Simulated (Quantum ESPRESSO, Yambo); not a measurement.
An input for Yambo 5.3.0 (BeTe (F-43m)):

```
HF_and_locXC
gw0
dyson
ppa
em1d
rim_cut
RandQpts= 1000000
RandGvec= 1 RL
EXXRLvcs= 88 Ry
VXCRLvcs= 352 Ry
Chimod= "HARTREE"
% BndsRnXp
 1 | 124 |
%
NGsBlkXp= 13 Ry
% LongDrXp
 1 | 1 | 1 |
%
% GbndRnge
 1 | 124 |
%
DysSolver= "n"
ExtendOut
PPAPntXp= 27.21138 eV
% QPkrange
 1 | 1 | 13 | 16 |
 7 | 7 | 13 | 16 |
%
GDamping= 0.5 eV
```

```sh
OMP_NUM_THREADS=1 mpirun -n 4 yambo -F gw3.in -J gw3,gw1_W -C gw3 > gw3.log
```

The stored states that it reads are on a 4×4×4 mesh. The structure is cubic, space group F-43m (No. 216). Conventional cell: a = 5.663 Å, b = 5.663 Å, c = 5.663 Å, α = 90.00°, β = 90.00°, γ = 90.00°. Be has 4 Te at 2.45 Å nearest. Te has 4 Be at 2.45 Å nearest. Farther neighbours and most contacts between anions are not listed.

Q: How long will it take on 4 MPI ranks of Arm Neoverse V1, shared host, and how much memory?

It took 51 s; on shared hardware allow 25 s to 1.7 min. Peak host memory was 1.6 GiB.

The screening grows as filled bands × empty bands × pairs of k points, times the square of the screening basis for the matrix.

[Paths, hosts, dates, memory and timing lines, banners, echoed tables and standing remarks are left out of the program output.]

[Logs are printed without paths, hosts, clocks, repeated set-up lines and the standing remarks that a program may print on its own settings, such as how far it seeks lower states.]

[Runs of the session that timed out or met a known fault of the program may be left out.]

[Hosts, paths, dates, database ids (printed as entryN), source tags and the programs' standing remarks are cut or masked in the printed files.]

[This study's Quantum ESPRESSO runs used version 7.5.]
